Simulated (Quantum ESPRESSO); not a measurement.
## CaSi2 (R-3m): zone-centre phonons

Which modes does CaSi2 (R-3m) have at the zone centre?

Calculated with Quantum ESPRESSO 7.5; DFT LDA, scalar-relativistic, plane waves, PseudoDojo norm-conserving pseudopotentials.

### Step 1. The structure

It takes space group R-3m (No. 166, trigonal). The conventional cell has a = 3.838 Å, b = 3.838 Å, c = 15.836 Å, α = 90.00°, β = 90.00°, γ = 120.00°. Nearest to Ca lie 8 Si at 3.10 to 3.12 Å. Nearest to Si lie 3 Si at 2.41 Å and 4 Ca at 3.10 to 3.12 Å. Farther neighbours are not listed.

### Step 2. A first look

A cheap run with smearing and empty bands tells whether the crystal has a gap, which decides between fixed occupations and smearing later on.

probe.in

```
 &control
    calculation='scf',
    prefix='x',
    outdir='./tmp',
    pseudo_dir='./pseudo',
    tprnfor=.true.,
    tstress=.true.,
    verbosity='high',
 /
 &system
    ibrav=0,
    nat=3,
    ntyp=2,
    ecutwfc=72.0,
    occupations='smearing',
    smearing='gaussian',
    degauss=0.01,
 /
 &electrons
    conv_thr=1.0d-07,
    mixing_beta=0.7,
    electron_maxstep=100,
 /
ATOMIC_SPECIES
 Ca     40.0780  Ca.upf
 Si     28.0850  Si.upf
CELL_PARAMETERS angstrom
     1.919130734    1.108010646    5.278513290
    -1.919130734    1.108010646    5.278513290
     0.000000000   -2.216021292    5.278513290
ATOMIC_POSITIONS crystal
 Ca     0.000000000   0.000000000   0.000000000
 Si     0.803160450   0.803160450   0.803160450
 Si     0.196839550   0.196839550   0.196839550
K_POINTS automatic
 6 6 6 0 0 0
```

Launch:

```
$ OMP_NUM_THREADS=1 mpirun -n 4 pw.x -nk 4 -in probe.in > probe.out
```

Output:

```text
[banners, grids, parts of the stress and lines that vanish by symmetry left out]
Program PWSCF v.7.5
     Message from routine setup:
     using ibrav=0 with symmetry is DISCOURAGED, use correct ibrav instead
[...]
kinetic-energy cutoff     =      72.0000  Ry
     charge density cutoff     =     288.0000  Ry
     scf convergence threshold =      1.0E-07
[...]
Exchange-correlation= SLA  PW   NOGX NOGC
                           (   1   4   0   0   0   0   0)
[...]
12 Sym. Ops., with inversion, found
[...]
(     0          1          0      )
                  (     0          0          1      )
[...]
(  0.0000000  1.0000000 -0.0000000 )
                  ( -0.0000000 -0.0000000  1.0000000 )
[...]
(    -1          0          0      )
                  (     0          0         -1      )
[...]
( -0.8660254 -0.5000000 -0.0000000 )
                  ( -0.0000000  0.0000000  1.0000000 )
[...]
number of k points=    32  Gaussian smearing, width (Ry)=  0.0100
[...]
c_bands:  2 eigenvalues not converged
     c_bands:  1 eigenvalues not converged
[...]
End of self-consistent calculation
[...]
the Fermi energy is     7.1444 ev
!    total energy              =     -94.49225825 Ry
[...]
convergence has been achieved in   8 iterations
[...]
atom    1 type  1   force =     0.00000000    0.00000000    0.00000000
     atom    2 type  2   force =     0.00000000    0.00000000    0.00129203
     atom    3 type  2   force =    -0.00000000   -0.00000000   -0.00129203
[...]
Total force =     0.001827     Total SCF correction =     0.000027
[...]
total   stress  (Ry/bohr**3)                   (kbar)     P=      -34.47
[...]
XML data file, charge density, pseudopotentials, collected wavefunctions

   JOB DONE.
```

Run time: 13 s. Hardware: 4 MPI ranks of Intel Xeon Platinum 8559C (Emerald Rapids), shared host.

This step gave:

| Item | Value |
| --- | --- |
| volume per atom | 22.45 Å³ |
| pressure | -3.448 GPa |
| gap on the k-mesh | 0 eV |

No gap opens on this mesh, so smearing is kept; the start stands at -3.4 GPa.

### Step 3. Relaxing the cell and atoms

The relaxation runs at a cutoff a fifth above that of the response, since stress converges more slowly with the basis than frequencies do. Forces and stress are brought to rest with tight thresholds.

relax.in

```
 &control
    calculation='vc-relax',
    prefix='x',
    outdir='./tmp',
    pseudo_dir='./pseudo',
    tprnfor=.true.,
    tstress=.true.,
    forc_conv_thr=2.0d-05,
    etot_conv_thr=1.0d-07,
    nstep=40,
 /
 &system
    ibrav=0,
    nat=3,
    ntyp=2,
    ecutwfc=86,
    occupations='smearing',
    smearing='mv',
    degauss=0.02,
 /
 &electrons
    conv_thr=1.0d-11,
    mixing_beta=0.7,
    electron_maxstep=100,
 /
 &ions
 /
 &cell
    press_conv_thr=0.2,
 /
ATOMIC_SPECIES
 Ca     40.0780  Ca.upf
 Si     28.0850  Si.upf
CELL_PARAMETERS angstrom
     1.919130734    1.108010646    5.278513290
    -1.919130734    1.108010646    5.278513290
     0.000000000   -2.216021292    5.278513290
ATOMIC_POSITIONS crystal
 Ca     0.000000000   0.000000000   0.000000000
 Si     0.803160450   0.803160450   0.803160450
 Si     0.196839550   0.196839550   0.196839550
K_POINTS automatic
 12 12 12 0 0 0
```

Launch:

```
$ OMP_NUM_THREADS=1 mpirun -n 4 pw.x -nk 4 -in relax.in > relax.out
```

Output:

```text
[banners, grids, parts of the stress and lines that vanish by symmetry left out]
[banner, memory and clock lines left out]
Program PWSCF v.7.5

[...]
kinetic-energy cutoff     =      86.0000  Ry
     charge density cutoff     =     344.0000  Ry
     scf convergence threshold =      1.0E-11
[...]
energy convergence thresh.=      1.0E-07
     force convergence thresh. =      2.0E-05
     press convergence thresh. =      2.0E-01
     Exchange-correlation= SLA  PW   NOGX NOGC
                           (   1   4   0   0   0   0   0)
[...]
12 Sym. Ops., with inversion, found
[...]
number of k points=   189  Marzari-Vanderbilt smearing, width (Ry)=  0.0200
[...]
c_bands:  1 eigenvalues not converged
     c_bands:  1 eigenvalues not converged
     c_bands:  1 eigenvalues not converged
     c_bands:  1 eigenvalues not converged
[...]
End of self-consistent calculation
[...]
the Fermi energy is     7.1356 ev
!    total energy              =     -94.49402708 Ry
[...]
convergence has been achieved in  11 iterations
[...]
atom    1 type  1   force =     0.00000000    0.00000000   -0.00000000
     atom    2 type  2   force =    -0.00000000    0.00000000   -0.00179753
     atom    3 type  2   force =    -0.00000000    0.00000000    0.00179753
     Total force =     0.002542     Total SCF correction =     0.000001
[...]
total   stress  (Ry/bohr**3)                   (kbar)     P=      -34.40
[...]
number of bfgs steps    =   0
[...]
CELL_PARAMETERS (angstrom)
[...]
ATOMIC_POSITIONS (crystal)
Ca               0.0000000000       -0.0000000000       -0.0000000000
Si               0.8031003818        0.8031003818        0.8031003818
Si               0.1968996182        0.1968996182        0.1968996182
[...]
New effective cutoffs (rho, wfc):  348.25   87.11
[...]
End of self-consistent calculation
[...]
the Fermi energy is     7.2937 ev
!    total energy              =     -94.49562053 Ry
[...]
convergence has been achieved in   6 iterations
[...]
atom    1 type  1   force =     0.00000000    0.00000000   -0.00000000
     atom    2 type  2   force =    -0.00000000    0.00000000   -0.00338649
     atom    3 type  2   force =     0.00000000   -0.00000000    0.00338649
     Total force =     0.004789     Total SCF correction =     0.000001
[...]
total   stress  (Ry/bohr**3)                   (kbar)     P=      -23.96
[...]
number of bfgs steps    =   1
[...]
CELL_PARAMETERS (angstrom)
[...]
ATOMIC_POSITIONS (crystal)
Ca               0.0000000000       -0.0000000000       -0.0000000000
[...]
New effective cutoffs (rho, wfc):  354.70   88.81
[...]
End of self-consistent calculation
[...]
the Fermi energy is     7.5253 ev
!    total energy              =     -94.49692037 Ry
[...]
convergence has been achieved in   6 iterations
[...]
atom    1 type  1   force =     0.00000000    0.00000000    0.00000000
     atom    2 type  2   force =    -0.00000000    0.00000000   -0.00470277
     atom    3 type  2   force =     0.00000000   -0.00000000    0.00470277
     Total force =     0.006651     Total SCF correction =     0.000000
[...]
total   stress  (Ry/bohr**3)                   (kbar)     P=       -7.54
[...]
number of bfgs steps    =   2
[...]
total   stress  (Ry/bohr**3)                   (kbar)     P=        0.03
[...]
number of bfgs steps    =   6
[...]
the Fermi energy is     7.6326 ev
!    total energy              =     -94.49720196 Ry
[...]
convergence has been achieved in   7 iterations
[...]
Total force =     0.000295     Total SCF correction =     0.000000
[...]
total   stress  (Ry/bohr**3)                   (kbar)     P=       -0.02
[...]
number of bfgs steps    =   7
[...]
the Fermi energy is     7.6327 ev
!    total energy              =     -94.49720238 Ry
[...]
convergence has been achieved in   7 iterations
[...]
Total force =     0.000190     Total SCF correction =     0.000000
[...]
total   stress  (Ry/bohr**3)                   (kbar)     P=       -0.03
[...]
number of bfgs steps    =   8
[...]
New effective cutoffs (rho, wfc):  360.09   90.23
[...]
the Fermi energy is     7.6330 ev
!    total energy              =     -94.49720256 Ry
[...]
convergence has been achieved in   7 iterations
[...]
atom    2 type  2   force =    -0.00000000   -0.00000000    0.00000884
     atom    3 type  2   force =     0.00000000    0.00000000   -0.00000884
     Total force =     0.000012     Total SCF correction =     0.000000
[...]
total   stress  (Ry/bohr**3)                   (kbar)     P=       -0.01
[...]
number of bfgs steps    =   9
[...]
small trust_radius: resetting bfgs history
[...]
CELL_PARAMETERS (angstrom)
[...]
ATOMIC_POSITIONS (crystal)
[...]
New effective cutoffs (rho, wfc):  360.09   90.23
[...]
End of self-consistent calculation
[...]
the Fermi energy is     7.6331 ev
!    total energy              =     -94.49720256 Ry
[...]
convergence has been achieved in   3 iterations
[...]
atom    1 type  1   force =    -0.00000000   -0.00000000   -0.00000000
     atom    2 type  2   force =     0.00000000    0.00000000    0.00000591
     atom    3 type  2   force =     0.00000000   -0.00000000   -0.00000591
     Total force =     0.000008     Total SCF correction =     0.000000
[...]
total   stress  (Ry/bohr**3)                   (kbar)     P=       -0.00
[...]
bfgs converged in  11 scf cycles and  10 bfgs steps
[...]
End of BFGS Geometry Optimization
     Final enthalpy           =     -94.4972025604 Ry
     File ./tmp/x.bfgs deleted, as requested
[...]
CELL_PARAMETERS (angstrom)
[...]
ATOMIC_POSITIONS (crystal)
[...]
Si               0.8020688681        0.8020688681        0.8020688681
Si               0.1979311319        0.1979311319        0.1979311319
[...]
Final scf calculation at the relaxed structure.
[...]
kinetic-energy cutoff     =      86.0000  Ry
     charge density cutoff     =     344.0000  Ry
     scf convergence threshold =      1.0E-13
[...]
press convergence thresh. =      2.0E-01
     Exchange-correlation= SLA  PW   NOGX NOGC
                           (   1   4   0   0   0   0   0)
[...]
12 Sym. Ops., with inversion, found
[...]
number of k points=   189  Marzari-Vanderbilt smearing, width (Ry)=  0.0200
[...]
c_bands:  1 eigenvalues not converged
     c_bands:  1 eigenvalues not converged
[...]
End of self-consistent calculation
[...]
the Fermi energy is     7.6331 ev
!    total energy              =     -94.49719935 Ry
[...]
convergence has been achieved in  12 iterations
[...]
atom    1 type  1   force =     0.00000000    0.00000000    0.00000000
     atom    2 type  2   force =    -0.00000000    0.00000000    0.00000586
     atom    3 type  2   force =    -0.00000000   -0.00000000   -0.00000586
     Total force =     0.000008     Total SCF correction =     0.000000
[...]
total   stress  (Ry/bohr**3)                   (kbar)     P=       -0.01
[...]
XML data file, charge density, pseudopotentials, collected wavefunctions
```

Wall time 17 min (4 MPI ranks); 67 min of CPU time.

The steps of the relaxation:

| step | energy less that of the first step (eV) | largest force (eV/Å) | pressure (GPa) | volume (Å³) |
| --- | --- | --- | --- | --- |
| 1 | 0.0000 | 0.0462 | -3.44 | 67.35 |
| 2 | -0.0217 | 0.0871 | -2.40 | 66.17 |
| 3 | -0.0394 | 0.1209 | -0.75 | 64.49 |
| 4 | -0.0423 | 0.1026 | 0.14 | 63.62 |
| 5 | -0.0427 | 0.0705 | 0.14 | 63.58 |
| 6 | -0.0431 | 0.0187 | 0.06 | 63.61 |
| 7 | -0.0432 | 0.0051 | 0.00 | 63.63 |
| 8 | -0.0432 | 0.0054 | 0.00 | 63.63 |
| 9 | -0.0432 | 0.0034 | 0.00 | 63.63 |
| 10 | -0.0432 | 0.0002 | 0.00 | 63.63 |
| 11 | -0.0432 | 0.0002 | 0.00 | 63.63 |
| 12 | -0.0432 | 0.0002 | 0.00 | 63.63 |

| conventional cell, symmetrised | before | after | change |
| --- | --- | --- | --- |
| a (Å) | 3.838 | 3.776 | -1.6 % |
| b (Å) | 3.838 | 3.776 | -1.6 % |
| c (Å) | 15.836 | 15.458 | -2.4 % |
| volume (Å³/atom) | 22.45 | 21.21 | -5.5 % |

The atoms that moved most (Å, as changes of fractional coordinates times the final cell):

| atom | dx | dy | dz | length |
| --- | --- | --- | --- | --- |
| Si2 | 0.000 | 0.000 | -0.017 | 0.017 |
| Si3 | 0.000 | 0.000 | 0.017 | 0.017 |

Final coordinates:

```cif
data_structure
_symmetry_space_group_name_H-M 'P 1'
_symmetry_Int_Tables_number 1
_cell_length_a 5.5951
_cell_length_b 5.5951
_cell_length_c 5.5951
_cell_angle_alpha 39.444
_cell_angle_beta 39.444
_cell_angle_gamma 39.444
_cell_volume 63.63
loop_
_atom_site_label
_atom_site_type_symbol
_atom_site_fract_x
_atom_site_fract_y
_atom_site_fract_z
_atom_site_occupancy
Ca1 Ca 0.00000 0.00000 0.00000 1
Si2 Si 0.80207 0.80207 0.80207 1
Si3 Si 0.19793 0.19793 0.19793 1
```

The last row of the table of steps is pw.x's closing run on a basis chosen anew for the final cell, so its energy can jump.

Read from the output:

```
volume per atom : 21.21 Å³
pressure        : -0.001 GPa
```

The volume changes by -5.5 % from the cell with which this run began.

### Step 4. Self-consistent run for the response

The response is built on this ground state, so it is converged far tighter than an energy would need. Smearing stays on, as the first look found no gap above 0.3 eV.

scf.in

```
 &control
    calculation='scf',
    prefix='x',
    outdir='./tmp',
    pseudo_dir='./pseudo',
    tprnfor=.true.,
    tstress=.true.,
 /
 &system
    ibrav=0,
    nat=3,
    ntyp=2,
    ecutwfc=72.0,
    occupations='smearing',
    smearing='mv',
    degauss=0.02,
 /
 &electrons
    conv_thr=1.0d-12,
    mixing_beta=0.7,
    electron_maxstep=100,
 /
ATOMIC_SPECIES
 Ca     40.0780  Ca.upf
 Si     28.0850  Si.upf
CELL_PARAMETERS angstrom
     1.888101739    1.090096047    5.152832019
    -1.888101739    1.090096047    5.152832019
     0.000000000   -2.180192095    5.152832019
ATOMIC_POSITIONS crystal
 Ca     0.000000000   0.000000000   0.000000000
 Si     0.802068868   0.802068868   0.802068868
 Si     0.197931132   0.197931132   0.197931132
K_POINTS automatic
 12 12 12 0 0 0
```

Launch:

```
$ OMP_NUM_THREADS=1 mpirun -n 4 pw.x -nk 4 -in scf.in > scf.out
```

Output:

```text
[banners, grids, parts of the stress and lines that vanish by symmetry left out]
[banner, memory and clock lines left out]
Program PWSCF v.7.5

[...]
kinetic-energy cutoff     =      72.0000  Ry
     charge density cutoff     =     288.0000  Ry
     scf convergence threshold =      1.0E-12
[...]
Exchange-correlation= SLA  PW   NOGX NOGC
                           (   1   4   0   0   0   0   0)
[...]
12 Sym. Ops., with inversion, found
[...]
number of k points=   189  Marzari-Vanderbilt smearing, width (Ry)=  0.0200
[...]
c_bands:  1 eigenvalues not converged
     c_bands:  1 eigenvalues not converged
     c_bands:  1 eigenvalues not converged
     c_bands:  1 eigenvalues not converged
     c_bands:  1 eigenvalues not converged
     c_bands:  1 eigenvalues not converged
[...]
c_bands:  1 eigenvalues not converged
     c_bands:  1 eigenvalues not converged
[...]
End of self-consistent calculation
[...]
the Fermi energy is     7.6331 ev
!    total energy              =     -94.49717822 Ry
[...]
convergence has been achieved in  12 iterations
[...]
atom    1 type  1   force =    -0.00000000   -0.00000000   -0.00000000
     atom    2 type  2   force =    -0.00000000    0.00000000    0.00000491
     atom    3 type  2   force =     0.00000000   -0.00000000   -0.00000491
     Total force =     0.000007     Total SCF correction =     0.000000
[...]
total   stress  (Ry/bohr**3)                   (kbar)     P=       -0.02
[...]
XML data file, charge density, pseudopotentials, collected wavefunctions
```

The job ended after 93 s (4 MPI ranks).

Numbers from this step:

- pressure: -0.002 GPa

The cell stands at -0.002 GPa, close enough for phonons.

(Part 1 of 2 ends here.)

[Host names and launcher messages were left out of these logs when they were recorded.]

[Logs are printed without paths, hosts, clocks, repeated set-up lines and the standing remarks that a program may print on its own settings, such as how far it seeks lower states.]

[Hosts, paths, dates, database ids (printed as entryN), source tags and the programs' standing remarks are cut or masked in the printed files.]
